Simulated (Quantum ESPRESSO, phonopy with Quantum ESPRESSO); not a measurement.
# CaSe (Fm-3m): a volume series of phonon spectra, part 6 of 8

Which modes of CaSe drive its thermal expansion?

Experimental results on record:
- heat capacity C_P per formula unit 48.1 J/mol/K near room temperature (given in “High-Throughput Prediction of Finite-Temperature Properties using the Quasi-Harmonic Approximation”, 2016, arXiv:1603.06924)

Quantum ESPRESSO 7.5; DFT LDA, scalar-relativistic, plane waves, GBRV ultrasoft pseudopotentials.

So far, highest frequency (cm⁻¹): step 8 (phonons, V/V0 1) 267.

The database entry behind the starting cell differs from later determinations by our own check (0.1 to 0.3 % short, probably kX units), so it need not match the best structure at ambient conditions.

## Step 9: Self-consistent run, V/V0 1.015

A tight ground state at this cell gives the energy of this member; its pressure is the stress at this cutoff, which can carry an offset from the finite basis.

This step: DFT LDA, scalar-relativistic, plane waves, GBRV ultrasoft pseudopotentials (Quantum ESPRESSO 7.5).

System of this step: CaSe. The structure is cubic, space group Fm-3m (No. 225). Conventional cell: a = 5.820 Å, b = 5.820 Å, c = 5.820 Å, α = 90.00°, β = 90.00°, γ = 90.00°. Nearest to Ca lie 6 Se at 2.91 Å. Se has 6 Ca at 2.91 Å nearest. Farther neighbours and most contacts between anions are not listed.

scf.in reads:

```
 &control
    calculation='scf',
    prefix='x',
    outdir='./tmp',
    pseudo_dir='./pseudo',
    tprnfor=.true.,
    tstress=.true.,
 /
 &system
    ibrav=0,
    nat=2,
    ntyp=2,
    ecutwfc=30.0,
    ecutrho=180.0,
    occupations='fixed',
    nbnd=10,
 /
 &electrons
    conv_thr=1.0d-12,
    mixing_beta=0.7,
    electron_maxstep=100,
 /
ATOMIC_SPECIES
 Ca     40.0780  Ca.upf
 Se     78.9710  Se.upf
CELL_PARAMETERS angstrom
     0.000000000    2.910187157    2.910187157
     2.910187157    0.000000000    2.910187157
     2.910187157    2.910187157    0.000000000
ATOMIC_POSITIONS crystal
 Ca     0.000000000   0.000000000   0.000000000
 Se     0.500000000   0.500000000   0.500000000
K_POINTS automatic
 8 8 8 0 0 0
```

Run with:

```bash
$ OMP_NUM_THREADS=1 mpirun -n 8 pw.x -nk 8 -in scf.in > scf.out
```

Log:

```text
[banner, memory and clock lines left out]
Program PWSCF v.7.5

     Message from routine setup:
     using ibrav=0 with symmetry is DISCOURAGED, use correct ibrav instead

     G-vector sticks info

     bravais-lattice index     =            0
     lattice parameter (alat)  =       7.7774  a.u.
     unit-cell volume          =     332.6514 (a.u.)^3
     number of atoms/cell      =            2
     number of atomic types    =            2
     number of electrons       =        16.00
[...]
atom    2 type  2   force =    -0.00000000   -0.00000000   -0.00000000

     Total force =     0.000000     Total SCF correction =     0.000000

     Computing stress (Cartesian axis) and pressure

          total   stress  (Ry/bohr**3)                   (kbar)     P=       -8.24
  -0.00005603   0.00000000   0.00000000           -8.24        0.00        0.00
   0.00000000  -0.00005603   0.00000000            0.00       -8.24        0.00
   0.00000000   0.00000000  -0.00005603            0.00        0.00       -8.24

     XML data file, charge density, pseudopotentials, collected wavefunctions
[key lines of the parts left out:]
!    total energy              =    -118.40598296 Ry
convergence has been achieved in  11 iterations
```

The job ended after 3.7 s (8 MPI ranks of Arm Neoverse N1, shared host; 29 s of CPU time).

At this level the gap is 1.75 eV on the k-mesh of the self-consistent run, which can miss the band edges.

## Step 10: Born charges and dielectric tensor

In a polar crystal the Born charges and ε∞ give the long-range dipole term that a finite supercell misses. They are those of this k-mesh and were not tested on a denser one; where the gap is small they converge slowly, and the LO modes with them.

ph.in reads:

```
phonons
 &inputph
    prefix='x',
    outdir='./tmp',
    fildyn='x.dyn',
    tr2_ph=1.0d-18,
    epsil=.true.,
 /
0.000000000 0.000000000 0.000000000
```

scf.in is that of step 9.

Run with:

```bash
$ OMP_NUM_THREADS=1 mpirun -n 8 ph.x -nk 8 -in ph.in > ph.out
```

Log:

```text
[banner, memory and clock lines left out]
Program PHONON v.7.5

     ./tmp/x.save/

     IMPORTANT: XC functional enforced from input :
     Exchange-correlation= PZ
                           (   1   1   0   0   0   0   0)
     Any further DFT definition will be discarded
     Please, verify this is what you really want

     G-vector sticks info

     Reading collected, re-writing distributed wavefunctions in ./tmp/

     Number and degeneracy of irreps per q-point
       N         xq(1)         xq(2)         xq(3)   N irreps
[...]
freq (    1) =      -0.220371 [THz] =      -7.350777 [cm-1]
     freq (    2) =      -0.220371 [THz] =      -7.350777 [cm-1]
     freq (    3) =      -0.220371 [THz] =      -7.350777 [cm-1]
     freq (    4) =       5.570545 [THz] =     185.813381 [cm-1]
     freq (    5) =       5.570545 [THz] =     185.813381 [cm-1]
     freq (    6) =       5.570545 [THz] =     185.813381 [cm-1]
 **************************************************************************

     Mode symmetry, O_h (m-3m)  point group:

     freq (   1-   3) =         -7.4  [cm-1]   --> T_1u G_15  G_4- I
     freq (   4-   6) =        185.8  [cm-1]   --> T_1u G_15  G_4- I
```

It took 54 s on 8 MPI ranks.

ε∞:

```
6.03 0.00 0.00
0.00 6.03 0.00
0.00 0.00 6.03
```

The Born charges sum to zero within 0.0081 e; the rest is removed before use. Acoustic frequencies in this log differ from zero by the error of the sum rule, which ph.x does not impose.

## Step 11: Forces on a displaced cell

One atom (for the harmonic constants) or a pair of atoms (for the cubic ones) is moved by a few hundredths of an ångström; the forces on all atoms give a column of force constants. The threshold is tight because the forces are small.

System of this step: CaSe. The structure is orthorhombic, space group Imm2 (No. 44). The conventional cell has a = 8.231 Å, b = 11.641 Å, c = 8.231 Å, α = 90.00°, β = 90.00°, γ = 90.00°. Nearest to Ca lie 6 Se at 2.90 to 2.92 Å. Nearest to Ca lie 6 Se at 2.91 Å. Ca has 6 Se at 2.91 Å nearest. Nearest to Se lie 6 Ca at 2.91 Å. Farther neighbours and most contacts between anions are not listed.

disp-00001.in reads:

```
 &control
    calculation='scf',
    prefix='x',
    outdir='./tmp',
    pseudo_dir='./pseudo',
    tprnfor=.true.,
    disk_io='none',
 /
 &system
    ibrav=0,
    nat=16,
    ntyp=2,
    ecutwfc=30.0,
    ecutrho=180.0,
    occupations='fixed',
    nbnd=66,
 /
 &electrons
    conv_thr=1.0d-11,
    mixing_beta=0.7,
    electron_maxstep=100,
 /
ATOMIC_SPECIES
 Ca     40.0780  Ca.upf
 Se     78.9710  Se.upf
CELL_PARAMETERS angstrom
     0.000000000    5.820374314    5.820374314
     5.820374314    0.000000000    5.820374314
     5.820374314    5.820374314    0.000000000
ATOMIC_POSITIONS crystal
 Ca     0.002429764   0.000000000   0.000000000
 Ca     0.500000000   0.000000000   0.000000000
 Ca     0.000000000   0.500000000   0.000000000
 Ca     0.500000000   0.500000000   0.000000000
 Ca     0.000000000   0.000000000   0.500000000
 Ca     0.500000000   0.000000000   0.500000000
 Ca     0.000000000   0.500000000   0.500000000
 Ca     0.500000000   0.500000000   0.500000000
 Se     0.250000000   0.250000000   0.250000000
 Se     0.750000000   0.250000000   0.250000000
 Se     0.250000000   0.750000000   0.250000000
 Se     0.750000000   0.750000000   0.250000000
 Se     0.250000000   0.250000000   0.750000000
 Se     0.750000000   0.250000000   0.750000000
 Se     0.250000000   0.750000000   0.750000000
 Se     0.750000000   0.750000000   0.750000000
K_POINTS automatic
 3 3 3 0 0 0
```

Run with:

```bash
$ OMP_NUM_THREADS=1 mpirun -n 4 pw.x -nk 4 -in disp-00001.in > disp-00001.out
```

Log:

```text
[banner, memory and clock lines left out]
Program PWSCF v.7.5

     Message from routine setup:
     using ibrav=0 with symmetry is DISCOURAGED, use correct ibrav instead

     G-vector sticks info

     bravais-lattice index     =            0
     lattice parameter (alat)  =      15.5548  a.u.
     unit-cell volume          =    2661.2112 (a.u.)^3
     number of atoms/cell      =           16
     number of atomic types    =            2
     number of electrons       =       128.00
[...]
atom    1 type  1   force =    -0.00000000   -0.00273761   -0.00273761
     atom    2 type  1   force =    -0.00000000    0.00068483    0.00068483
     atom    3 type  1   force =     0.00056018   -0.00001654    0.00012445
[...]
atom   15 type  2   force =     0.00000547    0.00007455    0.00007455
     atom   16 type  2   force =     0.00000004    0.00000647    0.00000647

     Total force =     0.004517     Total SCF correction =     0.000003
     Message from routine punch:
     Nothing written, as per user request (disk_io='none')
[key lines of the parts left out:]
!    total energy              =    -947.24707882 Ry
convergence has been achieved in  13 iterations
```

The job ended after 1.7 min (4 MPI ranks).

## Step 12: Phonons, V/V0 1.015

This step: DFT LDA, scalar-relativistic, plane waves, GBRV ultrasoft pseudopotentials (phonopy with Quantum ESPRESSO 4.10.0 / 7.5).

Wall time 1.7 min (8 threads); 13 min of CPU time.

No mode is imaginary beyond numerical noise along the path. The highest zone-centre mode (no LO–TO term) moved by -3.1 % for a volume change of +1.5 %.

The time given is that of the 2 pw.x runs on displaced cells behind this step.

## Step 13: Self-consistent run, V/V0 0.985

A tight ground state at this cell gives the energy of this member; its pressure is the stress at this cutoff, which can carry an offset from the finite basis.

This step: DFT LDA, scalar-relativistic, plane waves, GBRV ultrasoft pseudopotentials (Quantum ESPRESSO 7.5).

System of this step: CaSe. It takes space group Fm-3m (No. 225, cubic). Conventional cell: a = 5.762 Å, b = 5.762 Å, c = 5.762 Å, α = 90.00°, β = 90.00°, γ = 90.00°. Nearest to Ca lie 6 Se at 2.88 Å. Se has 6 Ca at 2.88 Å nearest. Farther neighbours and most contacts between anions are not listed.

Changes to scf.in since step 10:

```diff
@@ -26,5 +26,5 @@
 CELL_PARAMETERS angstrom
-     0.000000000    2.910187157    2.910187157
-     2.910187157    0.000000000    2.910187157
-     2.910187157    2.910187157    0.000000000
+     0.000000000    2.881228150    2.881228150
+     2.881228150    0.000000000    2.881228150
+     2.881228150    2.881228150    0.000000000
 ATOMIC_POSITIONS crystal
```

Run with:

```bash
$ OMP_NUM_THREADS=1 mpirun -n 8 pw.x -nk 8 -in scf.in > scf.out
```

Log:

```text
[banner, memory and clock lines left out]
Program PWSCF v.7.5

     Message from routine setup:
     using ibrav=0 with symmetry is DISCOURAGED, use correct ibrav instead

     G-vector sticks info

     bravais-lattice index     =            0
     lattice parameter (alat)  =       7.7000  a.u.
     unit-cell volume          =     322.8193 (a.u.)^3
     number of atoms/cell      =            2
     number of atomic types    =            2
     number of electrons       =        16.00
[...]
atom    2 type  2   force =    -0.00000000    0.00000000    0.00000000

     Total force =     0.000000     Total SCF correction =     0.000000

     Computing stress (Cartesian axis) and pressure

          total   stress  (Ry/bohr**3)                   (kbar)     P=        9.03
   0.00006136  -0.00000000  -0.00000000            9.03       -0.00       -0.00
  -0.00000000   0.00006136  -0.00000000           -0.00        9.03       -0.00
  -0.00000000  -0.00000000   0.00006136           -0.00       -0.00        9.03

     XML data file, charge density, pseudopotentials, collected wavefunctions
[key lines of the parts left out:]
!    total energy              =    -118.40595213 Ry
convergence has been achieved in  11 iterations
```

The job ended after 3.6 s (8 MPI ranks; 28 s of CPU time).

The run ends at a pressure of 0.90 GPa.

## Step 14: Zone-centre response

In a polar crystal the Born charges and ε∞ give the long-range dipole term that a finite supercell misses. They are those of this k-mesh and were not tested on a denser one; where the gap is small they converge slowly, and the LO modes with them.

ph.in is that of step 10.

scf.in is that of step 13.

Run with:

```bash
$ OMP_NUM_THREADS=1 mpirun -n 8 ph.x -nk 8 -in ph.in > ph.out
```

Log:

```text
[banner, memory and clock lines left out]
Program PHONON v.7.5

     ./tmp/x.save/

     IMPORTANT: XC functional enforced from input :
     Exchange-correlation= PZ
                           (   1   1   0   0   0   0   0)
     Any further DFT definition will be discarded
     Please, verify this is what you really want

     G-vector sticks info

     Reading collected, re-writing distributed wavefunctions in ./tmp/

     Number and degeneracy of irreps per q-point
       N         xq(1)         xq(2)         xq(3)   N irreps
[...]
freq (    1) =      -0.189961 [THz] =      -6.336421 [cm-1]
     freq (    2) =      -0.189961 [THz] =      -6.336421 [cm-1]
     freq (    3) =      -0.189961 [THz] =      -6.336421 [cm-1]
     freq (    4) =       5.933816 [THz] =     197.930797 [cm-1]
     freq (    5) =       5.933816 [THz] =     197.930797 [cm-1]
     freq (    6) =       5.933816 [THz] =     197.930797 [cm-1]
 **************************************************************************

     Mode symmetry, O_h (m-3m)  point group:

     freq (   1-   3) =         -6.3  [cm-1]   --> T_1u G_15  G_4- I
     freq (   4-   6) =        197.9  [cm-1]   --> T_1u G_15  G_4- I
```

It took 54 s on 8 MPI ranks.

ε∞:

```
6.14 0.00 0.00
0.00 6.14 0.00
0.00 0.00 6.14
```

The Born charges sum to zero within 0.0087 e; the rest is removed before use. Acoustic frequencies in this log differ from zero by the error of the sum rule, which ph.x does not impose.

## Step 15: A displaced supercell

One atom (for the harmonic constants) or a pair of atoms (for the cubic ones) is moved by a few hundredths of an ångström; the forces on all atoms give a column of force constants. The threshold is tight because the forces are small.

System of this step: CaSe. It takes space group Imm2 (No. 44, orthorhombic). Conventional cell: a = 8.149 Å, b = 11.525 Å, c = 8.149 Å, α = 90.00°, β = 90.00°, γ = 90.00°. Nearest to Ca lie 6 Se at 2.87 to 2.90 Å. Nearest to Ca lie 6 Se at 2.88 Å. Ca has 6 Se at 2.88 Å nearest. Nearest to Se lie 6 Ca at 2.88 Å. Farther neighbours and most contacts between anions are not listed.

Changes to disp-00001.in since step 11:

```diff
@@ -26,7 +26,7 @@
 CELL_PARAMETERS angstrom
-     0.000000000    5.820374314    5.820374314
-     5.820374314    0.000000000    5.820374314
-     5.820374314    5.820374314    0.000000000
+     0.000000000    5.762456300    5.762456300
+     5.762456300    0.000000000    5.762456300
+     5.762456300    5.762456300    0.000000000
 ATOMIC_POSITIONS crystal
- Ca     0.002429764   0.000000000   0.000000000
+ Ca     0.002454185   0.000000000   0.000000000
  Ca     0.500000000   0.000000000   0.000000000
```

Run with:

```bash
$ OMP_NUM_THREADS=1 mpirun -n 4 pw.x -nk 4 -in disp-00001.in > disp-00001.out
```

Log:

```text
[banner, memory and clock lines left out]
Program PWSCF v.7.5

     Message from routine setup:
     using ibrav=0 with symmetry is DISCOURAGED, use correct ibrav instead

     G-vector sticks info

     bravais-lattice index     =            0
     lattice parameter (alat)  =      15.4000  a.u.
     unit-cell volume          =    2582.5547 (a.u.)^3
     number of atoms/cell      =           16
     number of atomic types    =            2
     number of electrons       =       128.00
[...]
atom    1 type  1   force =    -0.00000000   -0.00303862   -0.00303862
     atom    2 type  1   force =    -0.00000000    0.00071324    0.00071324
     atom    3 type  1   force =     0.00057563   -0.00001785    0.00013760
[...]
atom   15 type  2   force =     0.00000636    0.00006513    0.00006513
     atom   16 type  2   force =    -0.00000015    0.00000902    0.00000902

     Total force =     0.004999     Total SCF correction =     0.000003
     Message from routine punch:
     Nothing written, as per user request (disk_io='none')
[key lines of the parts left out:]
!    total energy              =    -947.24673952 Ry
convergence has been achieved in  13 iterations
```

Wall time 1.8 min (4 MPI ranks); 7.3 min of CPU time.

## Step 16: Phonons, V/V0 0.985

This step: DFT LDA, scalar-relativistic, plane waves, GBRV ultrasoft pseudopotentials (phonopy with Quantum ESPRESSO 4.10.0 / 7.5).

Wall time 1.8 min (8 threads); 14 min of CPU time.

Phonopy, LO-TO term from ph.x's tensors. The phonon branches at the labelled points (cm⁻¹):

```tsv
point	branch 1	branch 2	branch 3	branch 4	branch 5	branch 6
Γ	0	0	0	198	198	272
halfway	69	69	143	206	206	227
X	83	83	123	205	205	218
halfway	88	98	121	201	208	218
U	100	116	127	191	216	219
jump to K	100	116	127	191	216	219
halfway	79	111	135	168	212	254
Γ	0	0	0	198	198	272
halfway	86	86	116	187	187	270
L	131	131	165	169	169	267
halfway	117	118	147	180	199	243
W	108	108	135	189	216	216
halfway	92	109	119	199	209	218
X	83	83	123	205	205	218
```

The phonon branches as a text plot (rows in cm⁻¹):

```
    266 |**                      *******************
    255 |  **                   *                   **
    244 |    *                **                      *
    232 |                   **                         *
    221 |     **   *************                        *********
    210 |    *************      ***                    *** ******
    198 |****         ****         ********           *     ****
    187 |                 *        **      ****     ** *****
    176 |                  *     **            ** *****
    164 |                   *****               ****
    153 |       **          ****               *    **
    142 |     **  *        *                 **       ***
    130 |          **     *   ***               *****    ****
    119 |    *       ****** **              *  *     ***    *****
    108 |               *  *    ***          **         **** *
     96 |              * ** ****           *                ****
     85 |  **     *******        **         *                 ***
     74 |     ****              *  **
     62 |    *                   ****    ***
     51 |
     40 | ***                      ***   **
     28 |                            *  *
     17 | *
      6 |*                            **
         Γ           X  U|K            Γ         L        W     X
```

No mode is imaginary beyond numerical noise along the path. The highest zone-centre mode (no LO–TO term) moved by +3.2 % for a volume change of -1.5 %.

The time given is that of the 2 pw.x runs on displaced cells behind this step.

## Step 17: Self-consistent run, V/V0 1.03

A tight ground state at this cell gives the energy of this member; its pressure is the stress at this cutoff, which can carry an offset from the finite basis.

This step: DFT LDA, scalar-relativistic, plane waves, GBRV ultrasoft pseudopotentials (Quantum ESPRESSO 7.5).

System of this step: CaSe. Symmetry: Fm-3m, No. 225, cubic system. The conventional cell has a = 5.849 Å, b = 5.849 Å, c = 5.849 Å, α = 90.00°, β = 90.00°, γ = 90.00°. Ca has 6 Se at 2.92 Å nearest. Nearest to Se lie 6 Ca at 2.92 Å. Farther neighbours and most contacts between anions are not listed.

Changes to scf.in since step 14:

```diff
@@ -26,5 +26,5 @@
 CELL_PARAMETERS angstrom
-     0.000000000    2.881228150    2.881228150
-     2.881228150    0.000000000    2.881228150
-     2.881228150    2.881228150    0.000000000
+     0.000000000    2.924453008    2.924453008
+     2.924453008    0.000000000    2.924453008
+     2.924453008    2.924453008    0.000000000
 ATOMIC_POSITIONS crystal
```

Run with:

```bash
$ OMP_NUM_THREADS=1 mpirun -n 8 pw.x -nk 8 -in scf.in > scf.out
```

Log:

```text
[banner, memory and clock lines left out]
Program PWSCF v.7.5

     Message from routine setup:
     using ibrav=0 with symmetry is DISCOURAGED, use correct ibrav instead

     G-vector sticks info

     bravais-lattice index     =            0
     lattice parameter (alat)  =       7.8155  a.u.
     unit-cell volume          =     337.5674 (a.u.)^3
     number of atoms/cell      =            2
     number of atomic types    =            2
     number of electrons       =        16.00
[...]
atom    2 type  2   force =    -0.00000000   -0.00000000    0.00000000

     Total force =     0.000000     Total SCF correction =     0.000000

     Computing stress (Cartesian axis) and pressure

          total   stress  (Ry/bohr**3)                   (kbar)     P=      -15.93
  -0.00010827  -0.00000000   0.00000000          -15.93       -0.00        0.00
  -0.00000000  -0.00010827   0.00000000           -0.00      -15.93        0.00
   0.00000000   0.00000000  -0.00010827            0.00        0.00      -15.93

     XML data file, charge density, pseudopotentials, collected wavefunctions
[key lines of the parts left out:]
!    total energy              =    -118.40558599 Ry
convergence has been achieved in  11 iterations
```

Run time: 3.6 s. Hardware: 8 MPI ranks.

The run ends at a pressure of -1.59 GPa.

[end of part 6 of 8]

[Logs are printed without paths, hosts, clocks, repeated set-up lines and the standing remarks that a program may print on its own settings, such as how far it seeks lower states.]

[Hosts, paths, dates, database ids (printed as entryN), source tags and the programs' standing remarks are cut or masked in the printed files.]

[A step with changed settings may run another functional than the one named; its input shows which.]

[Of the runs on displaced cells, only some may be shown.]
